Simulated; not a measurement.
# Optical spectrum of MoS2 (model structure), level by level, part 2 of 2

Settings are changed, step by step, from a base run on MoS2 (model structure). The structure is a model built here, which may or may not match a known phase.

DFT, PBE, plane-wave PAW, default files, scalar-relativistic, independent-particle optical response without local fields.

So far. Step 5 (Hybrid HSE06): Against “PBE on a coarse mesh, 8×8×1”: The static polarisability goes from 7.27 to 5.59 Å and the least direct gap goes from 1.98 to 2.13 eV, at 109 times that run's time. Step 6 (Line width, 0.2 eV): The static polarisability hardly moves (7.335 to 7.346 Å), the least direct gap stays at 1.68 eV, the onset stays at 1.68 eV and the strongest peak goes from 2.85 to 2.83 eV, at about the same cost.

In doubt: masses and optical values from hybrid runs of this build are listed as unsure, which bears on optical spectra.

### Step 7. A changed input

In this try the input is made faulty on purpose, to show what that does.

Contents of input.yaml:

```yaml
crystal:
  lattice:
    - [3.1846816008, 2.9e-09, 0.0]
    - [-1.5923408029, 2.7580151678, 0.0]
    - [0.0, 0.0, 18.13]
  atoms:
    - { symbol: Mo, position: [0.0, 0.0, 0.5] }
    - { symbol: S, position: [0.3333333333, 0.6666666667, 0.4138133709] }
    - { symbol: S, position: [0.3333333333, 0.6666666667, 0.5861866291] }
kpoints:
  mp_grid: { grid: [10, 10, 1] }
scf:
  occupations: { method: fixed }
  max_iter: 2
  convergence: { accept_max_iter: true }
hamiltonian:
  xc: pbe
  pseudopotentials: { kind: paw }
output:
  optics:
    e_range: [0, 20]
    de: 0.05
    sigma: 0.1
    nscf_kmesh: { grid: [18, 18, 1] }
    bands: { spectra_wanted_up_to: 20 }
```

On the command line:

```console
$ dft run input.yaml --threads 4 --pin off --max-ram 8192MiB --backend cpu --events-out ev --progress --plain --runs-dir out
```

Numbers of over 12 decimals in the logs are rounded to 6 here.

The program printed:

```text
Warning: scf.convergence.dr2_threshold = 1e-7 eV is looser than 1e-11 eV, the default for `output.optics` on PAW and all-electron files, and scf.convergence.accept_max_iter lets an SCF close with it unmet: empty levels that such a close leaves unsettled move lines of the spectra; remove scf.convergence.accept_max_iter, and set scf.convergence.dr2_threshold to the tightest value that every SCF of the run reaches
settings of this run that can trade accuracy for cost: scf.convergence.accept_max_iter: true. Do not mix this run's numbers with those of runs without the same settings; the input reference describes each key
Engine: dft, aarch64-unknown-linux-gnu
Pseudopotentials: kind: paw
Pseudopotential: Mo, paw, valence charge 14, recommended cutoff 420 eV (normal), Mo.paw
Pseudopotential: S, paw, valence charge 6, recommended cutoff 420 eV (normal), S.paw
Functional definition: PBE
  parameter kappa = 0.804
  parameter beta = 0.066725
  exchange = pbe_x(kappa = kappa, mu = beta*pi^2/3)
  correlation = pbe_c(beta = beta)
Crystal: 3 atoms, lattice volume = 159.243 Å³
Basis set: ecut = 420 eV, 3121 PW (Γ)
Bands: 17, of which v1, the nominal top of the filled ones, is band 13 counted from 1 (12 counted from 0)
Symmetry: 12 space group operations
Space group: P-6m2 (ITA 187), of the structure as read, at distance tolerance 5.4e-5 Å
k-points: 14 of 100 (time reversal used)
Non-local potential: Mo, projectors of the file, l = 0: 3, l = 1: 2, l = 2: 2, l = 3: 1
Non-local potential: S, projectors of the file, l = 0: 2, l = 1: 2, l = 2: 2
PAW form: soft (Blöchl's): semilocal exchange-correlation on the pseudo side does not see the compensation charge
PAW one-centre angular grid: Mo, 590 points (default); XC on 64 Gauss nodes
PAW one-centre angular grid: S, 110 points (default); XC on 64 Gauss nodes
Initial density: superposition of atomic densities (neutral atoms: chi_scale 0, normalization atom), corrected by the library's trained network
Initial wavefunctions: pseudopotential atomic-orbital guess
Functional: x = pbe(κ = 0.804, μ = 0.219515), c = pbe(β = 0.066725)
SCF iter   1: F=—  HF=-6762.807725 eV  |F-HF|=—  |Δ(HF+E_count)|=         —  Δρ=3.16e-3  dr2=4.96e-3  ethr=1.77e-3  ⟨swp⟩=8.9  Hψ=3235  notcnv=0
preconditioner: auto → none  [insulator: Δε(μ)=1.785 eV  Ē_g=8.012 eV  n_scr=10 (ndim 8)  ℏωp=12.5 eV  f_vac=0.632  ε∞_Penn≈3.4]
SCF iter   2: F=-6762.810081 eV  HF=-6762.814497 eV  |F-HF|=4.42e-3  |Δ(HF+E_count)|=   6.77e-3  Δρ=2.01e-3  dr2=8.46e-3  ethr=1.91e-5  ⟨swp⟩=5.4  Hψ=1555  notcnv=0
stopped at the declared iteration budget: scf.max_iter = 2 spent with dr2 = 8.5e-3 eV against the standard gate 1.0e-7 eV (scf.convergence.accept_max_iter; the run is reported unconverged — every observable carries the unconverged density's error)
SCF 1 stopped at its iteration budget after 2 iterations (unconverged): F = -6762.810081 eV  dr2 = 8.46e-3
  greatest PAW one-centre occupation: 0.998 electrons in one spin orbital (limit 2), on the Mo atom at site 0 (counted from 0), in its partial waves of l = 0
NSCF: frozen V_eff on 37 k-points
NSCF: frozen V_eff on 1 k-points
[...]
output.optics: what the bands over the 67 summed would add to eps1, eps2 and the energy-loss function is held between a lower and an upper bound (7 Lanczos steps). eps1, eps2 and their loss function (loss_summed_bands) are given on every row as the summed bands alone make them. Along an axis, on a row where the two bounds hold the loss function to about 1 % of the greater of itself and 0.5 % of |1/eps|, its cell (loss_completed) is given, with the completed eps1 and eps2 that it is formed of (a cell that is left empty reads nan in the table and null in the record). The two bounds hold it so along every axis on all 401 rows up to 20.000 eV. [rest of the remark cut]
SCF stopped at the declared iteration budget after 2 iterations (unconverged)
Free energy (F): -6762.810081 eV
Harris-Foulkes:  -6762.814497 eV  (|F-HF|=4.42e-3)
Internal energy: -6762.810081 eV  (E = F + TS)
E sigma→0 (E₀):  -6762.810081 eV
Fermi energy:    -0.487204 eV
--- Per-component energies (eV) ---
  E_band       = -434.217877
  E_kinetic    = 654.483480
  E_local      = -13892.575368  (includes V_loc(G=0)·N_el)
  E_nonlocal   = 198.597790
  E_hartree    = 6578.056619
  E_xc         = -378.069031
  E_vxc        = -404.376196  (∫ρ·V_xc dr)
  E_paw        = -4401.197369  (= ΣΔE_a)
  E_vpaw       = -153.083446  (= ΣTr[D̂ρ^β])
  E_aug_tail   = 0.000042  (compensation charges beyond the density's cutoff)
  E_ewald      = 4477.893756
  E_smearing   = -0.000000  (= −TS)
  E_closure    = 0.000000  (closes the sum)
  Σ components = -6762.810081   (vs F -6762.810081, Δ=0.00e0)
--- Band table (eV; the first three rows and the last of 14) ---
  k-point 0: bands = [... 9 lower, -2.2780, -1.9930, -1.9930, -0.4872, 2.2569, 2.2569, 2.5014, 2.5014]
  k-point 1: bands = [... 9 lower, -2.8839, -2.2211, -1.6227, -0.5666, 2.0929, 2.1340, 2.3419, 2.5074]
  k-point 2: bands = [... 9 lower, -2.7145, -2.5324, -1.6594, -0.9325, 1.7085, 2.0100, 2.1685, 3.0263]
  k-point 13: bands = [... 9 lower, -3.9601, -3.4691, -2.5316, -0.6099, 1.3257, 2.6014, 2.9098, 4.2973]
settings of this run that can trade accuracy for cost: scf.convergence.accept_max_iter: true. Do not mix this run's numbers with those of runs without the same settings; the input reference describes each key
```

It took 30 s on 4 threads of Arm Neoverse V1, shared host; peak memory 1 GiB.

No converged result was reached; the numbers in the log don't describe the system.

The fault put into the input: a ground state stopped after two or three iterations (scf.convergence = {"accept_max_iter": true}).

The base run's input doesn't have this fault.

### Step 8. Spin-orbit coupling

Spin-orbit coupling splits p, d and f bands, most on heavy atoms, and doubles the states to solve for.

This step: DFT, PBE, plane-wave PAW, default files, with spin-orbit coupling, independent-particle optical response without local fields.

Edit input.yaml of step 7 so:

```diff
@@ -13,7 +13,8 @@
   occupations: { method: fixed }
-  max_iter: 2
-  convergence: { accept_max_iter: true }
 hamiltonian:
   xc: pbe
-  pseudopotentials: { kind: paw }
+  pseudopotentials: { kind: paw_fr }
+magnetization:
+  noncollinear: true
+  spin_orbit: true
 output:
```

The program printed:

```text
[...]
Crystal: 3 atoms, lattice volume = 159.243 Å³
Basis set: ecut = 420 eV, 3121 PW (Γ)
Bands: 34, of which v1, the nominal top of the filled ones, is band 26 counted from 1 (25 counted from 0)
[...]
k-points: 14 of 100 (time reversal used)
[...]
SCF 1 converged in 11 iterations: F = -6763.994701 eV  dr2 = 7.42e-12
[...]
SCF converged after 11 iterations
Magnetization: |M| = 0.0000 μB,  M = (+0.0000, +0.0000, +0.0000) μB
[...]
Free energy (F): -6763.994701 eV
[...]
Fermi energy:    -0.491311 eV
[...]
(head of the table of spectra)
# eps_inf(xx yy zz) = 6.089340 6.089340 3.510285
# eps_inf_bands = all
# eps_inf_summed_bands(xx yy zz) = 6.076767 6.076767 3.498897
# eps_inf_completed(xx yy zz) = 6.089340 6.089340 3.510285
# k_sum = mesh_cells
# eps2_relative_error = 0.0007
# eps_inf_relative_error = 0.0038
# f_sum_n_eff(xx yy zz) = 20.514120 20.514120 20.674836 of n_electrons = 26.000000
# f_sum_n_eff_momentum_only(xx yy zz) = 22.042863 22.042863 22.111312
# n_bands = 132
# n_bands_set_by = photon_energy
# valid_up_to_ev = 26.719823
# evaluated_top_ev = 90.050000
# all_electron_strengths = true
# band_completion = completed
# lanczos_steps = 7
# wanted_up_to_ev = 20.000000
# change_inside_cells = 0.0011 (estimated)
```

The job ended after 3.5 min (4 threads; peak memory 2.1 GiB).

Numbers from this step:

| Quantity | Value |
| --- | --- |
| static polarisability along x | 7.343 Å |
| onset (0.5 % absorbance, or the direct gap if higher) | 1.596 eV |
| strongest absorbance peak | 2.868 eV |
| peak absorbance | 27.41 % |
| least direct gap on the mesh | 1.596 eV |
| bands summed | 132 |
| spectra valid up to | 26.72 eV |
| program's estimate of the k-sum error in Im epsilon | 0.07 % |
| electrons in the f-sum | 20.51 |

The absorbance of the free sheet has structure finer than the step of the table below, so its rows give means over 0.5 eV, whole bins alone (the curve runs from 0 to 20 eV). Peaks (eV: height): base run 2.85: 29.4, 4.35: 18.8, 6.25: 16.3, 7.70: 9.86, 10.75: 18.6, 12.15: 14.5; spin-orbit coupling 2.85: 27.3, 4.35: 18.6, 6.25: 16.2, 7.40: 9.61, 10.80: 18.2, 12.15: 14.4.

The runs together. The absorbance of the free sheet by photon energy; means over each step:

```tsv
photon energy (eV)	base run (%)	spin-orbit coupling (%)
1.0	0	0
1.5	0.740	0.844
2.0	4.58	4.50
2.5	13.0	13.5
3.0	19.9	19.7
3.5	14.9	14.7
4.0	15.0	15.0
4.5	16.7	16.7
5.0	15.5	15.4
5.5	12.6	12.7
6.0	14.8	14.7
6.5	11.2	11.3
7.0	8.80	8.77
7.5	9.03	8.99
8.0	4.75	4.88
8.5	4.38	4.45
9.0	8.15	8.11
9.5	9.25	9.27
10.0	11.7	11.6
10.5	17.1	17.1
11.0	16.1	16.1
11.5	12.4	12.4
12.0	12.9	12.9
12.5	10.9	11.0
13.0	10.2	10.2
13.5	9.71	9.73
14.0	8.98	8.96
14.5	7.80	7.82
15.0	7.78	7.76
15.5	6.49	6.50
16.0	5.67	5.68
16.5	4.54	4.54
17.0	3.73	3.74
17.5	3.76	3.76
18.0	3.17	3.17
18.5	2.59	2.59
19.0	1.88	1.88
19.5	1.66	1.66
```

The static polarisability hardly moves (7.335 to 7.343 Å), the least direct gap goes from 1.68 to 1.60 eV, the onset goes from 1.68 to 1.60 eV and the strongest peak goes from 2.85 to 2.87 eV, at 6.8 times the base run's time.

### Step 9. The ladder

Missteps, static runs and runs along another axis are left out of this table.

Times are for 4 threads of Arm Neoverse V1, shared host. Results by setting:

```tsv
no.	run	static polarisability along x (Å)	least direct gap on the mesh (eV)	time	memory (GiB)
1	spectrum	7.335	1.675	31 s	1.0
2	PBE on a coarse mesh, 8×8×1 (k not converged)	7.266	1.982	2.8 s	0.39
3	hybrid HSE06 (k not converged)	5.589	2.134	5.2 min	1.6
4	line width, 0.2 eV	7.346	1.675	27 s	0.93
5	spin-orbit coupling	7.343	1.596	3.5 min	2.1
```

### Step 10. What came out

* static polarisability along x: 7.33 Å
* onset (0.5 % absorbance, or the direct gap if higher): 1.68 eV
* strongest absorbance peak: 2.85 eV
* peak absorbance: 29.4 %

What this shows: The static polarisability, missteps apart, moves most in “hybrid HSE06, against PBE on a coarse mesh, 8×8×1” (-23 %). It changes by under 1 % in “PBE on a coarse mesh, 8×8×1”, “line width, 0.2 eV” and “spin-orbit coupling”. Lines 0.1 eV wide carry a tail of absorption under the direct gap, past the threshold already at 1.58 eV. Across the runs of step 9 the static polarisability along x runs from 5.59 Å (hybrid HSE06 (k not converged)) to 7.35 Å (line width, 0.2 eV), while the wall time spans a factor of 109. Excitons and phonon-assisted transitions are missing, and so are local fields; PBE gaps are as a rule too small, which pulls the onset down and the polarisability up. In the base run ε includes the program's bounded estimate of what the bands above those summed add. In the base run the cell is 18.1 Å high, and the in-plane polarisability is (ε − 1) times that height over 4π; a run in another cell uses its own height.

[Logs are printed without paths, hosts, clocks, repeated set-up lines and the standing remarks that a program may print on its own settings, such as how far it seeks lower states.]

[Hosts, paths, dates, database ids (printed as entryN), source tags and the programs' standing remarks are cut or masked in the printed files.]
